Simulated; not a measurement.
# Thermal amplitudes and Debye–Waller factors of Ru and Al in AlRu at 300 K from their self force constants

An X-ray refinement of AlRu, an ordered cubic compound of the CsCl type, needs sensible starting values for the thermal damping at each site, because damping and site occupation are easily traded against each other. The exercise was to estimate the amplitudes from one force constant per atom, and from them the loss of intensity at $\sin\theta/\lambda=0.8$ Å⁻¹.

| quantity | symbol | value | unit | origin |
| --- | --- | --- | --- | --- |
| temperature | $T$ | 300 | K | chosen condition |
| sin θ/λ of a reflection | $\sin\theta/\lambda$ | 0.8 | 1/Å | chosen condition |
| shortest interatomic distance | $d$ | 2.601 | Å | computed [1] |
| highest frequency of the computed spectrum | $\tilde\nu_{\max}$ | 346.4 | cm⁻¹ | computed [1] |
| geometric mean frequency of the spectrum | $\tilde\nu_{\log}$ | 212.9 | cm⁻¹ | computed [1] |
| mass of Ru | $M_{\rm Ru}$ | 101.07 | u | tabulated atomic mass (natural abundance) |
| self force constant of Ru, a third of the trace | $\Phi_{\rm Ru}$ | 12.27 | eV/Å² | computed [1] |
| mass of Al | $M_{\rm Al}$ | 26.982 | u | tabulated atomic mass (natural abundance) |
| self force constant of Al, a third of the trace | $\Phi_{\rm Al}$ | 8.818 | eV/Å² | computed [1] |

[1] Computed: unnamed code, DFT PBE, scalar-relativistic, plane waves, PAW; PAW set soft_1.

Constants: $\hbar$ = 1.0546×10⁻³⁴ J s; $k_B$ = 1.3806×10⁻²³ J/K; $u$ = 1.6605×10⁻²⁷ kg; $e$ = 1.6022×10⁻¹⁹ C.

## A student's solution (contains a mistake)

I treat Ru first. The self force constant $\Phi$ is the restoring force per unit displacement with all other atoms held fixed. The factor $1.6022\times10^{-19}\times10^{20}$ turns eV/Å² into N/m:

$$\Theta_E=\frac{\hbar}{k_B}\sqrt{\frac{\Phi}{M}}=\frac{1.0546\times10^{-34}}{1.3806\times10^{-23}}\sqrt{\frac{12.27\times1.6022\times10^{-19}\times10^{20}}{101.07\times1.6605\times10^{-27}}}=261.4\ \text{K}$$

A Debye spectrum with the same mean-square frequency has $\Theta_D=\sqrt{5/3}\,\Theta_E$, so

$$x=\frac{\Theta_D}{T}=\sqrt{\tfrac53}\,\frac{261.4}{300}=1.125$$

$$\phi(x)+\frac x4\approx1+\frac{1.125^2}{36}-\frac{1.125^4}{3600}=1.035$$

With $\Theta_D=xT$ and $10^{20}$ Å² to the square metre, the mean-square amplitude along one axis is

$$U_D=\frac{3\hbar^2}{Mk_BTx^2}\left[\phi+\frac x4\right]=\frac{3\,(1.0546\times10^{-34})^2\times1.035\times10^{20}}{101.07\times1.6605\times10^{-27}\times1.3806\times10^{-23}\times300\times1.125^2}=0.00393\ \text{Å}^2$$

$$B=8\pi^2U_D=8\pi^2\times0.00393=0.310\ \text{Å}^2$$

If all atoms had this $B$, the intensity would be multiplied by

$$\exp(-0.310\times0.8^2)=0.820$$

## Tutor's comments: amplitude and intensity

The last line is wrong. The factor $\exp[-B(\sin\theta/\lambda)^2]$ damps the scattering *amplitude* of an atom, and the intensity is the square of the amplitude:

$$e^{-2W}=\exp(-2\times0.310\times0.8^2)=0.672$$

A Wilson plot would have exposed the slip. The logarithm of the intensity, after division by the squared atomic scattering factors, falls against $(\sin\theta/\lambda)^2$ with slope $-2B$, whereas the student's expression gives $-B$.

## Where the two pictures come from

For a harmonic crystal, the amplitude along one axis is an average over the atom's own projected spectrum,

$$\langle u^2\rangle=\frac{\hbar}{2M}\left\langle\frac{\coth(\hbar\omega/2k_BT)}{\omega}\right\rangle,\qquad \Phi=M\langle\omega^2\rangle .$$

The force constant fixes only the second moment, so the shape of the spectrum has to be assumed. The Einstein picture puts all weight at $\omega_E^2=\Phi/M$. The Debye picture takes $g(\omega)=3\omega^2/\omega_D^3$, for which $\langle\omega^2\rangle=\tfrac35\omega_D^2$. Inserting this $g$ and writing $\coth(t/2)=1+2/(e^t-1)$ gives the student's formula, with $\phi(x)=\frac1x\int_0^x\frac{t\,dt}{e^t-1}$.

In the classical limit the average becomes $k_BT\langle\omega^{-2}\rangle/M$. The Einstein shape then gives $k_BT/\Phi$, the least value possible for a given $\Phi$. The Debye shape has $\langle\omega^{-2}\rangle=3/\omega_D^2$ and gives $\tfrac95k_BT/\Phi$. With $k_BT$ roughly 0.026 eV this is about 0.0038 Å² for Ru, which confirms the student's $U_D$ apart from the small quantum correction.

The mass has dropped out of this limit. Al moves more than Ru at room temperature chiefly because its cage is softer, not because it is lighter.

## The remaining amplitudes

The Einstein amplitude of Ru is

$$U_E=\frac{\hbar^2}{2Mk_B\Theta_E}\coth\frac{\Theta_E}{2T}=\frac{(1.0546\times10^{-34})^2\times10^{20}}{2\times101.07\times1.6605\times10^{-27}\times1.3806\times10^{-23}\times261.4}\coth\frac{261.4}{600}=0.00224\ \text{Å}^2$$

For Al the same steps give

$$\Theta_E=\frac{1.0546\times10^{-34}}{1.3806\times10^{-23}}\sqrt{\frac{8.818\times1.6022\times10^{-19}\times10^{20}}{26.982\times1.6605\times10^{-27}}}=429.0\ \text{K}$$

$$U_E=\frac{(1.0546\times10^{-34})^2\times10^{20}}{2\times26.982\times1.6605\times10^{-27}\times1.3806\times10^{-23}\times429.0}\coth\frac{429.0}{600}=0.00341\ \text{Å}^2$$

$$x=\sqrt{\tfrac53}\,\frac{429.0}{300}=1.846,\qquad \phi+\frac x4\approx1+\frac{1.846^2}{36}-\frac{1.846^4}{3600}=1.091$$

$$U_D=\frac{3\,(1.0546\times10^{-34})^2\times1.091\times10^{20}}{26.982\times1.6605\times10^{-27}\times1.3806\times10^{-23}\times300\times1.846^2}=0.00576\ \text{Å}^2$$

The Debye $B$ of Al is therefore $8\pi^2\times0.00576$ Å², about 0.45 Å². Since the two sites differ, the factor 0.672 describes scattering by Ru alone. In reflections where Al scatters in phase with Ru the intensity is damped more than this, and where it scatters in antiphase, less.

The motion is small on the scale of the structure. For Ru, the root-mean-square displacement in three dimensions over the shortest interatomic distance is

$$\frac{\sqrt{3U_D}}{d}=\frac{\sqrt{3\times0.00393}}{2.601}=0.042$$

## What the full spectrum says

The reference is a computed one: the harmonic sum over all phonons, from the same PBE calculation as the force constants. The starting structure came from the Crystallography Open Database.

The runs behind the computed values (settings):

| task | program | k mesh | q mesh or supercell | cutoff | occupations | volume an atom (Å³) | gap on the mesh (eV) |
| --- | --- | --- | --- | --- | --- | --- | --- |
| phonons by linear response | unnamed code | 12×12×12 | 4×4×4 | 420 eV | methfessel-paxton 0.2 eV | 13.552 | none |

| quantity | estimate | reference | unit | estimate less reference |
| --- | --- | --- | --- | --- |
| Einstein amplitude of Ru, against the sum over the full harmonic spectrum (a third of the trace of U) | 0.00224 | 0.00371 (a) | Å² | −0.00147 (−40 %) |
| Debye amplitude of Ru, against the same | 0.00393 | 0.00371 (a) | Å² | +2.2×10⁻⁴ (+5.9 %) |
| Einstein amplitude of Al, against the sum over the full harmonic spectrum (a third of the trace of U) | 0.00341 | 0.00518 (a) | Å² | −0.00177 (−34 %) |
| Debye amplitude of Al, against the same | 0.00576 | 0.00518 (a) | Å² | +5.80×10⁻⁴ (+11.2 %) |

(a) Full calculation, as in [1].

The Einstein values lie below the reference, as the bound requires, by 40 % for Ru and 34 % for Al. Fixed neighbours exclude the long acoustic waves, in which neighbours move together at little cost in energy, and these carry much of the amplitude.

The Debye values are slightly high. Part of this lies in the reference, whose finite mesh misses some of the longest waves and so loses some per cent of the amplitude. For Ru that is comparable with the whole difference, so no fault of the Debye shape can be read from it.

For Al the mesh is not enough, and the highest computed frequency points to the rest. With $\omega=2\pi c\tilde\nu$, 346.4 cm⁻¹ corresponds to $\hbar\omega/k_BT$ of about 1.7, yet the Debye spectrum assigned to Al runs up to 1.846. The true spectrum has the same second moment but no weight at that upper end. The full calculation shows that Al moves mainly in a narrow upper band, separated by a gap from the modes below, with less weight at low frequency than the Debye shape has, and this lowers the amplitude.

The comparison tests the assumed shape, not the PBE forces, which both sides share. Because $U$ goes nearly as $1/\Phi$, and $\Phi$ as the square of the frequencies, a frequency error of a few per cent, common at this level for metallic compounds, would shift $U$ by twice as much. For a starting value in a refinement, the Debye estimate is good enough at both sites; the Einstein estimate is not.

## Range of validity

The three-term series serves down to about a third of $\Theta_D$; below that the integral $\phi$ must be evaluated. Towards zero temperature the bracket tends to $x/4$, and the amplitude settles at the zero-point value $3\hbar^2/(4Mk_B\Theta_D)$, where the mass does matter.

Well above room temperature, thermal expansion and anharmonicity make the amplitude grow faster than $T$. Off stoichiometry, misplaced atoms and vacancies add static displacements that a refinement counts as thermal motion and that remain on cooling. In very small particles, surface atoms with fewer neighbours and the loss of the longest waves replace the bulk spectrum assumed here.

Wall times in the study that this comes from, which may hold more runs than are used here (PBE, AlRu, 2 atoms, cutoff 420 eV), all on 1 × NVIDIA GB200 (shared by up to 2 runs) with 16 threads of Arm Neoverse V2, shared host:

| run | k-mesh | q-mesh | dense mesh | wall time |
| --- | --- | --- | --- | --- |
| cell relaxation | 10×10×10 | – | – | 2.1 s |
| DFPT phonons and electron-phonon coupling | 12×12×12 | 4×4×4 | 20×20×20 | 35 s |
